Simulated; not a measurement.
# LiF (Griceite, Fm-3m) under uniaxial strain along [110]

Aim: how do the optical modes of LiF (Griceite, Fm-3m) shift and split under this strain?

Program: an electronic-structure code. Level of theory: DFT LDA, scalar-relativistic, plane waves, PAW; PAW set soft_1. Results are calculated unless marked as measured.

Most raw output is cut from this account.

## Step 1: Starting point

Symmetry: Fm-3m, No. 225, cubic system. Conventional cell: a = 4.028 Å, b = 4.028 Å, c = 4.028 Å, α = 90.00°, β = 90.00°, γ = 90.00°. Nearest to Li lie 6 F at 2.01 Å. Nearest to F lie 6 Li at 2.01 Å. Farther neighbours and most contacts between anions are not listed.

## Step 2: Relaxation

The cell and atoms are relaxed, since residual forces and stress would shift the frequencies.

File input.yaml:

```yaml
crystal:
  lattice:
    - [0.0, 2.014, 2.014]
    - [2.014, 0.0, 2.014]
    - [2.014, 2.014, 0.0]
  atoms:
    - { symbol: Li, position: [0.0, 0.0, 0.0] }
    - { symbol: F, position: [0.5, 0.5, 0.5] }
kpoints:
  mp_grid: { grid: [10, 10, 10] }
hamiltonian:
  xc: lda
  pseudopotentials: { kind: paw, paw: { folder: soft_1 }, xc_functional: pbe }
scf:
  occupations: { method: gaussian, width: 0.02 }
output:
  forces: true
  stress: true
  eigenvalues: true
  write_density: true
  write_potential: true
  elf: true
  volumetric_format: npy
relax:
  adjacent_minimum: "off"
  f_tol: 0.005
  max_steps: 80
  cell: { stress_tol: 0.05 }
```

On the command line:

```
$ dft run input.yaml --threads 4 --pin off --max-ram 10240MiB --backend cpu --events-out ev --progress --plain --runs-dir out
```

Elapsed: 1.7 s, on 4 threads of Arm Neoverse V1, shared host; peak memory 0.27 GiB; 5.2 s of CPU time.

Step by step:

```tsv
step	energy less that of the first step (eV)	largest force component (eV/Å)	pressure (GPa)	volume (Å³)
1	0.0000	0.0000	-6.53	16.34
2	-0.0175	0.0000	-4.63	15.89
3	-0.0350	0.0000	0.59	14.90
4	-0.0348	0.0000	-0.05	15.00
5*	-0.0313	0.0000	-0.52	15.00
6	-0.0318	0.0000	0.01	14.92
7*	-0.0315	0.0000	-0.02	14.92
```

Relaxation steps marked * repeat the geometry before them on a plane-wave basis chosen anew for their cell, so energy and pressure can jump there.

Forces are held to the 48 operations that the run works with; a distortion that breaks them can't arise in this run.

```tsv
conventional cell, symmetrised	before	after	change
a (Å)	4.028	3.908	-3.0 %
b (Å)	4.028	3.908	-3.0 %
c (Å)	4.028	3.908	-3.0 %
volume (Å³/atom)	8.17	7.46	-8.7 %
```

Final coordinates:

```xyz
2
Lattice="0.0000 1.9538 1.9538 1.9538 0.0000 1.9538 1.9538 1.9538 0.0000" Properties=species:S:1:pos:R:3 pbc="T T T"
Li    0.0000    0.0000    0.0000
F     1.9538    1.9538    1.9538
```

This step gave:

```
pressure          : -0.02136 GPa
gap on the k-mesh : 9.707 eV
volume per atom   : 7.458 Å³
```

Electrostatic potential energy in the ac plane of the conventional cell at fractional y = 0.000, with atoms of Li and F within 0.2 Å of it. With pseudopotentials it is smooth inside the atoms' cores, unlike the true potential.

Ten even steps from '_' (-41 eV) to '@' (8 eV), each cell a mean:
```
::==##@@%%==____..**@@%%**--
++**%%@@@@##==--++%%@@@@##**
%%@@@@@@@@@@%%%%@@@@@@@@@@%%
@@@@@@@@@@@@@@@@@@@@@@@@@@@@
++##@@@@@@%%##**##@@@@@@%%**
..--##@@@@**==--++##@@@@++..
__..++@@%%++::..--**@@%%--__
__..**@@%%**--::==##@@%%==__
--++%%@@@@##**++**%%@@@@##==
%%@@@@@@@@@@%%%%@@@@@@@@@@%%
@@@@@@@@@@@@@@@@@@@@@@@@@@@@
**##@@@@@@%%**++##@@@@@@%%##
--++##@@@@++....--##@@@@**==
..--**@@%%--____..++@@%%++::
```
Columns run along a (3.9 Å; values clipped at the 3rd and 97th percentile), rows up along c (3.9 Å), edges of the conventional cell, whose origin can differ from the input's. Atoms in or near the plane, at fractional coordinates: Li at (0.00, 0.00), Li at (0.50, 0.50), F at (0.50, 0.00), F at (0.00, 0.50).

Valence density in the ac plane of the conventional cell at fractional y = 0.000, with atoms of Li and F within 0.2 Å of it. It is the smooth field of the valence electrons, not physical close to the nuclei.

Ten even steps from '_' (0 e/Å³) to '@' (13 e/Å³), each cell a mean:
```
==..______::++##==..______--
____________::::..__________
____________________________
____________________________
..________________________..
++--________..::..______..==
@@++..______==**::______::##
##==..______--==..______::++
::..______________________::
____________________________
____________________________
____________....____________
::..______..==++--________..
**::______::##@@++..______==
```
Columns run along a (3.9 Å), rows up along c (3.9 Å), edges of the conventional cell, whose origin can differ from the input's. Atoms in or near the plane, at fractional coordinates: Li at (0.00, 0.00), Li at (0.50, 0.50), F at (0.50, 0.00), F at (0.00, 0.50).

ELF in the ac plane of the conventional cell at fractional y = 0.000, with atoms of Li and F within 0.2 Å of it. It is the smooth field of the valence electrons, not physical close to the nuclei.

Ten even steps from '0' (0.03) to '9' (0.94), each cell a mean:
```
85027876885027
20015788873002
00002577641000
54200122200135
87620001000478
78740056302688
57850289612786
68850278502787
88730022001578
76410000000257
22001355420012
10004788762000
63026887874005
96127865785028
```
Columns run along a (3.9 Å), rows up along c (3.9 Å), edges of the conventional cell, whose origin can differ from the input's. Atoms in or near the plane, at fractional coordinates: Li at (0.00, 0.00), Li at (0.50, 0.50), F at (0.50, 0.00), F at (0.00, 0.50).

In this step the volume went from 8.17 to 7.46 Å³/atom.

## Step 3: Bringing the structure to rest

The relaxation is repeated from its end on the same settings, as a check that it has come to rest.

input.yaml: that of step 2 with these lines changed.

```diff
@@ -2,5 +2,5 @@
   lattice:
-    - [0.0, 2.014, 2.014]
-    - [2.014, 0.0, 2.014]
-    - [2.014, 2.014, 0.0]
+    - [0.0, 1.9537582109, 1.9537582109]
+    - [1.9537582109, 0.0, 1.9537582109]
+    - [1.9537582109, 1.9537582109, 0.0]
   atoms:
```

The job ended after 0.58 s (4 threads; peak memory 0.26 GiB).

Little changed from the start: no atom moved by 0.005 Å and no cell edge by 0.1 %.

This step gave:

- pressure: -0.02135 GPa

In this step the volume went from 7.46 to 7.46 Å³/atom.

## Step 4: Tight relaxation

Phonons need small forces and stress, so the relaxation is finished with tight tolerances on 12×12×12 k points.

input.yaml, the sections that differ from step 3:

```yaml
kpoints:
  mp_grid: { grid: [12, 12, 12] }
scf:
  occupations: { method: fixed }
output:
  forces: true
  stress: true
  eigenvalues: true
relax:
  adjacent_minimum: "off"
  f_tol: 0.001
  max_steps: 60
  cell: { stress_tol: 0.01 }
# crystal, hamiltonian: as in step 3
```

Wall time 1.1 s (4 threads); peak memory 0.26 GiB.

Little changed from the start: no atom moved by 0.005 Å and no cell edge by 0.1 %.

Numbers from this step:

```yaml
pressure: -0.003897 GPa
gap_on_the_k_mesh: 9.709 eV
volume_per_atom: 7.456 Å³
```

The forces vanish by symmetry and the pressure is -0.004 GPa, within the tolerances set. The cell now holds 7.46 Å³/atom.

## Step 5: Zone-centre response at rest

The modes at rest are the reference of the series, and the response to a field gives the dielectric tensor and the Born charges.

input.yaml, the sections that differ from step 4:

```yaml
crystal:
  lattice:
    - [0.0, 1.9536259226, 1.9536259226]
    - [1.9536259226, 0.0, 1.9536259226]
    - [1.9536259226, 1.9536259226, 0.0]
  atoms:
    - { symbol: Li, position: [0.0, 0.0, 0.0] }
    - { symbol: F, position: [0.5, 0.5, 0.5] }
output:
  eigenvalues: true
phonons:
  method: dfpt
  dielectric: true
  rigid_motions: translations
# kpoints, hamiltonian, scf: as in step 4
# relax: removed
```

The job ended after 4 s (4 threads; peak memory 0.33 GiB).

This step gave:

```yaml
sum_rule_residual_before_enforcement: 1.03e-4 eV/Å²
miss_of_the_charge_sum_rule: 1.93e-6 e
point_group: m-3m
highest_optical_mode_at_the_zone_centre_no_lo_to_term: 339.1 cm⁻¹
lowest_optical_zone_centre_mode: 339.1 cm⁻¹
mean_high_frequency_dielectric_constant: 2.118
largest_born_charge_third_of_the_trace: 1.040 e
mean_static_dielectric_constant: 8.227
top_of_the_zone_centre_spectrum_with_the_field: 668.2 cm⁻¹
```

Without the LO-TO term. Patterns of degenerate modes are one choice out of their space. The modes at Γ (shares of kinetic energy by element, %):

```tsv
mode	frequency (cm⁻¹)	symmetry	Li %	F %
1	0.0	acoustic	27	73
2	0.0	acoustic	27	73
3	0.0	acoustic	27	73
4	339.1	T1u	73	27
5	339.1	T1u	73	27
6	339.1	T1u	73	27
```

Displacements in mode 4 (339.1 cm⁻¹), the largest set to 1:
```
Li1  0.00  0.00  1.00
F2   0.00  0.00 -0.37
```

Optical modes at the zone centre, without and with the macroscopic field of the longitudinal modes; each column is sorted by frequency, so a row need not hold one and the same mode. Modes with and without the field, by row:

```tsv
rank among optical modes	no field (cm⁻¹)	q along (1, 0, 0) (cm⁻¹)
1	339.1	339.1
2	339.1	339.1
3	339.1	668.2
```

Born charge (rows field, columns displacement) (e), principal values of the symmetric part by kind of site:

```tsv
atom	atoms with these values	low	middle	high	mean
Li1	1	1.04	1.04	1.04	1.04
F2	1	-1.04	-1.04	-1.04	-1.04
```

In full for F2:

```
-1.04  0.00  0.00
 0.00 -1.04  0.00
 0.00  0.00 -1.04
```

High-frequency dielectric tensor:

```
2.12 0.00 0.00
0.00 2.12 0.00
0.00 0.00 2.12
```

Static dielectric tensor (ions relaxed, fixed cell):

```
8.23 0.00 0.00
0.00 8.23 0.00
0.00 0.00 8.23
```

Transverse modes. Infrared lines, with heights relative to the strongest:

```tsv
position (cm⁻¹)	label	relative intensity
339	T1u	100
```

Before it was imposed, the acoustic sum rule was missed by 1.0e-4 eV/Å² and the charge sum rule by 1.9e-6 e. Small misses are needed for a sound result but don't prove that mesh and cutoff are converged. The lowest optical mode is real, 339 cm⁻¹.

## Step 6: Relaxation of a member: uniaxial strain of +4 % along [110]

The cell takes a uniaxial strain of +4 % along [110]. The strained length and the angles are held, while the rest of the cell and the atoms relax.

input.yaml, the sections that differ from step 5:

```yaml
crystal:
  lattice:
    - [0.0420495164, 1.989721443, 1.9367706399]
    - [1.989721443, 0.0420495164, 1.9367706399]
    - [2.0317709594, 2.0317709594, 0.0]
  atoms:
    - { symbol: Li, position: [0.0, 0.0, 0.0] }
    - { symbol: F, position: [0.5, 0.5, 0.5] }
  conventional_axes: [[0, 0, 1], [1, -1, 0], [1, 1, -1]]
output:
  forces: true
  stress: true
  eigenvalues: true
relax:
  adjacent_minimum: "off"
  f_tol: 0.001
  max_steps: 60
  cell: { stress_tol: 0.01, fix: [a, angles] }
# kpoints, hamiltonian, scf: as in step 5
# phonons: removed
```

It took 5.8 s on 4 threads; peak memory 0.32 GiB.

Step by step:

```tsv
step	energy less that of the first step (eV)	largest force component (eV/Å)	pressure (GPa)	volume (Å³)
1	0.0000	0.0000	-2.12	15.33
2	-0.0001	0.0000	-2.02	15.31
3	-0.0003	0.0000	-1.81	15.28
4	-0.0003	0.0000	-1.80	15.28
5*	-0.0001	0.0000	-1.83	15.28
6	-0.0001	0.0000	-1.81	15.27
7*	-0.0001	0.0000	-1.81	15.27
```

Relaxation steps marked * repeat the geometry before them on a plane-wave basis chosen anew for their cell, so energy and pressure can jump there.

Forces are held to the 8 operations that the run works with; a distortion that breaks them can't arise in this run.

```tsv
conventional cell, symmetrised	before	after	change
a (Å)	2.754	2.752	-0.1 %
b (Å)	2.873	2.873	-0.0 %
c (Å)	3.874	3.862	-0.3 %
volume (Å³/atom)	7.66	7.64	-0.4 %
```

Final coordinates:

```cif
data_structure
_symmetry_space_group_name_H-M 'P 1'
_symmetry_Int_Tables_number 1
_cell_length_a 2.7725
_cell_length_b 2.7725
_cell_length_c 2.8734
_cell_angle_alpha 58.790
_cell_angle_beta 58.790
_cell_angle_gamma 59.521
_cell_volume 15.27
loop_
_atom_site_label
_atom_site_type_symbol
_atom_site_fract_x
_atom_site_fract_y
_atom_site_fract_z
_atom_site_occupancy
Li1 Li 0.00000 0.00000 0.00000 1
F2 F 0.50000 0.50000 0.50000 1
```

Numbers from this step:

| Item | Value |
| --- | --- |
| pressure | -1.807 GPa |
| gap on the k-mesh | 9.314 eV |
| volume per atom | 7.636 Å³ |

The forces vanish by symmetry.

## Step 7: Zone-centre modes of the member: uniaxial strain of +4 % along [110]

The zone-centre modes follow for uniaxial strain of +4 % along [110].

input.yaml, the sections that differ from step 6:

```yaml
crystal:
  lattice:
    - [0.0427530386, 1.9890179208, 1.9310394697]
    - [1.9890179208, 0.0427530386, 1.9310394697]
    - [2.0317709594, 2.0317709594, 0.0]
  atoms:
    - { symbol: Li, position: [0.0, 0.0, 0.0] }
    - { symbol: F, position: [0.5, 0.5, 0.5] }
output:
  eigenvalues: true
phonons:
  method: dfpt
# kpoints, hamiltonian, scf: as in step 6
# relax: removed
```

Wall time 6.5 s (4 threads); peak memory 0.43 GiB; 23 s of CPU time.

Numbers from this step:

- sum-rule residual before enforcement: 1.04e-4 eV/Å²
- point group: mmm
- highest optical mode at the zone centre (no LO-TO term): 382.2 cm⁻¹
- lowest optical zone-centre mode: 281.8 cm⁻¹

Without the LO-TO term. Patterns of degenerate modes are one choice out of their space. Modes at Γ, with each element's share of the kinetic energy:

```tsv
mode	frequency (cm⁻¹)	symmetry	Li %	F %
1	0.0	acoustic	27	73
2	0.0	acoustic	27	73
3	0.0	acoustic	27	73
4	281.8	B2u	73	27
5	283.4	B3u	73	27
6	382.2	B1u	73	27
```

Displacements in mode 4 (281.8 cm⁻¹), the largest set to 1:
```
Li1  1.00  1.00  0.00
F2  -0.37 -0.37  0.00
```

Displacements in mode 6 (382.2 cm⁻¹), the largest set to 1:
```
Li1  0.00  0.00  1.00
F2   0.00  0.00 -0.37
```

Without the LO-TO term the lowest optical mode is real, 282 cm⁻¹, and the highest lies at 382.2 cm⁻¹.

## Step 8: Relaxation of a member: uniaxial strain of -4 % along [110]

The cell takes a uniaxial strain of -4 % along [110]. The strained length and the angles are held, while the rest of the cell and the atoms relax.

input.yaml, the sections that differ from step 7:

```yaml
crystal:
  lattice:
    - [-0.0434161384, 1.9188970241, 1.9694039013]
    - [1.9188970241, -0.0434161384, 1.9694039013]
    - [1.8754808857, 1.8754808857, 0.0]
  atoms:
    - { symbol: Li, position: [0.0, 0.0, 0.0] }
    - { symbol: F, position: [0.5, 0.5, 0.5] }
  conventional_axes: [[0, 0, 1], [1, -1, 0], [1, 1, -1]]
output:
  forces: true
  stress: true
  eigenvalues: true
relax:
  adjacent_minimum: "off"
  f_tol: 0.001
  max_steps: 60
  cell: { stress_tol: 0.01, fix: [a, angles] }
# kpoints, hamiltonian, scf: as in step 7
# phonons: removed
```

The job ended after 5.3 s (4 threads; peak memory 0.32 GiB; 19 s of CPU time).

Step by step:

```tsv
step	energy less that of the first step (eV)	largest force component (eV/Å)	pressure (GPa)	volume (Å³)
1	0.0000	0.0000	2.77	14.50
2	0.0000	0.0000	2.64	14.51
3	0.0002	0.0000	2.38	14.55
4	0.0002	0.0000	2.36	14.55
5*	-0.0001	0.0000	2.40	14.55
6	-0.0001	0.0000	2.37	14.56
7*	-0.0001	0.0000	2.37	14.56
```

Relaxation steps marked * repeat the geometry before them on a plane-wave basis chosen anew for their cell, so energy and pressure can jump there.

Forces are held to the 8 operations that the run works with; a distortion that breaks them can't arise in this run.

```tsv
conventional cell, symmetrised	before	after	change
a (Å)	2.652	2.652	+0.0 %
b (Å)	2.775	2.780	+0.2 %
c (Å)	3.939	3.949	+0.3 %
volume (Å³/atom)	7.25	7.28	+0.4 %
```

Final coordinates:

```
Li F
1.0
    -0.04517    1.92065    1.97440
     1.92065   -0.04517    1.97440
     1.87548    1.87548    0.00000
Li F
1 1
Cartesian
  0.0000 0.0000 0.0000
  1.8755 1.8755 1.9744
```

This step gave:

| Quantity | Value |
| --- | --- |
| pressure | 2.372 GPa |
| gap on the k-mesh | 9.798 eV |
| volume per atom | 7.279 Å³ |

The forces vanish by symmetry.

## Step 9: Modes of this member: uniaxial strain of -4 % along [110]

The zone-centre modes follow for uniaxial strain of -4 % along [110].

input.yaml, the sections that differ from step 8:

```yaml
crystal:
  lattice:
    - [-0.0451700869, 1.9206509726, 1.974399439]
    - [1.9206509726, -0.0451700869, 1.974399439]
    - [1.8754808857, 1.8754808857, 0.0]
  atoms:
    - { symbol: Li, position: [0.0, 0.0, 0.0] }
    - { symbol: F, position: [0.5, 0.5, 0.5] }
output:
  eigenvalues: true
phonons:
  method: dfpt
# kpoints, hamiltonian, scf: as in step 8
# relax: removed
```

Run time: 5.8 s. Hardware: 4 threads; peak memory 0.43 GiB.

Numbers from this step:

```yaml
sum_rule_residual_before_enforcement: 2.12e-4 eV/Å²
highest_optical_mode_at_the_zone_centre_no_lo_to_term: 393 cm⁻¹
lowest_optical_zone_centre_mode: 296.2 cm⁻¹
```

Without the LO-TO term. Patterns of degenerate modes are one choice out of their space. The modes at Γ (shares of kinetic energy by element, %):

```tsv
mode	frequency (cm⁻¹)	symmetry	Li %	F %
1	0.0	acoustic	27	73
2	0.0	acoustic	27	73
3	0.0	acoustic	27	73
4	296.2	B1u	73	27
5	387.2	B3u	73	27
6	393.0	B2u	73	27
```

Displacements in mode 4 (296.2 cm⁻¹), the largest set to 1:
```
Li1  0.00  0.00  1.00
F2   0.00  0.00 -0.37
```

Displacements in mode 5 (387.2 cm⁻¹), the largest set to 1:
```
Li1  1.00  1.00  0.00
F2  -0.37 -0.37  0.00
```

Without the LO-TO term the lowest optical mode is real, 296 cm⁻¹, and the highest lies at 393.0 cm⁻¹.

## Step 10: All members side by side

The members are set side by side, also those not shown above.

Stress is positive in compression; energies are extrapolated to zero smearing, and E0 is that at rest; the edges not held and the atoms are relaxed in each cell. State of the crystal along the series:

```tsv
strain (%)	stress along the axis (GPa)	free strain along [-110] (%)	free strain along [001] (%)	E - E0 (meV/atom)	gap on mesh (eV)
-4	7.107	0.6242	1.063	6.39	9.798
-3	5.149	0.4447	0.8076	3.5	9.783
-2	3.317	0.2801	0.5442	1.509	9.763
-1	1.602	0.131	0.2731	0.3669	9.739
0	-0.003897	0	0	0	9.709
1	-1.501	-0.1167	-0.2837	0.339	9.609
2	-2.899	-0.2183	-0.5714	1.366	9.51
3	-4.202	-0.3048	-0.8628	3.01	9.412
4	-5.414	-0.3768	-1.156	5.21	9.314
```

Without the LO-TO term; optical modes are counted from below at rest and tracked from member to member by their patterns, and modes that stay within 0.3 cm⁻¹ of each other stand once; labels, where given, are those at rest; the edges not held and the atoms are relaxed in each cell. Optical modes along the series:

```tsv
strain (%)	optical mode 1 T1u, moving along [-110] (cm⁻¹)	optical mode 2 T1u, moving along [110] (cm⁻¹)	optical mode 3 T1u, moving along [001] (cm⁻¹)
-4	393	387.2	296.2
-3	379.7	376	306.9
-2	366.3	364.2	317.7
-1	352.8	351.9	328.4
0	339.1	339.1	339.1
1	325.3	325.7	349.9
2	311.4	311.7	360.7
3	297.5	297.1	371.5
4	283.4	281.8	382.2
```

Value and slope at zero strain of a cubic (a lower polynomial where under five rows exist) through the rows within 2 % of rest. Slopes at rest:

```tsv
mode	frequency (cm⁻¹)	shift per percent of strain (cm⁻¹)	shift per GPa of compressive stress (cm⁻¹)
optical mode 1 T1u, moving along [-110]	339.1	-13.72	8.85
optical mode 2 T1u, moving along [110]	339.1	-13.14	8.48
optical mode 3 T1u, moving along [001]	339.1	10.72	-6.91
```

## Step 11: Summary of results

- members: 9
- highest optical mode at the zone centre (no LO-TO term), at rest: 339.1 cm⁻¹
- Young’s modulus along [110]: 155 GPa
- optical mode 1 T1u, moving along [-110], shift per percent: -13.72 cm⁻¹
- optical mode 2 T1u, moving along [110], shift per percent: -13.14 cm⁻¹
- optical mode 3 T1u, moving along [001], shift per percent: 10.72 cm⁻¹

**Reading.** The stress changes by 1.55 GPa for each percent, a Young’s modulus of 155 GPa along [110]. For each percent the free edges respond with -0.12 % along [-110] and -0.28 % along [001]. The strain lowers the symmetry: the level at 339.1 cm⁻¹ splits, into 393.0, 387.2 and 296.2 cm⁻¹ at -4 %. The fastest shift in the table of slopes is -13.7 cm⁻¹ for each percent (optical mode 1 T1u, moving along [-110]), or 8.8 cm⁻¹ for each GPa of compressive stress. For small strain, the measured shift of a line that Raman or infrared light can see, divided by its slope, estimates the stress, if the state of stress is of this kind. For infrared-active modes these slopes hold for the transverse lines; longitudinal ones carry the field and shift otherwise. These are harmonic frequencies at zero temperature: anharmonic shifts, linewidths and thermal expansion are left out. The PAW files were made for PBE; the program adapts parts of them to the functional of the run, but their partial waves stay those of PBE, an approximation that was not tested in this session. Only the zone centre was solved, so an instability at another wavevector cannot show here.

[Logs are printed without paths, hosts, clocks, repeated set-up lines and the standing remarks that a program may print on its own settings, such as how far it seeks lower states.]

[Hosts, paths, dates, database ids (printed as entryN), source tags and the programs' standing remarks are cut or masked in the printed files.]
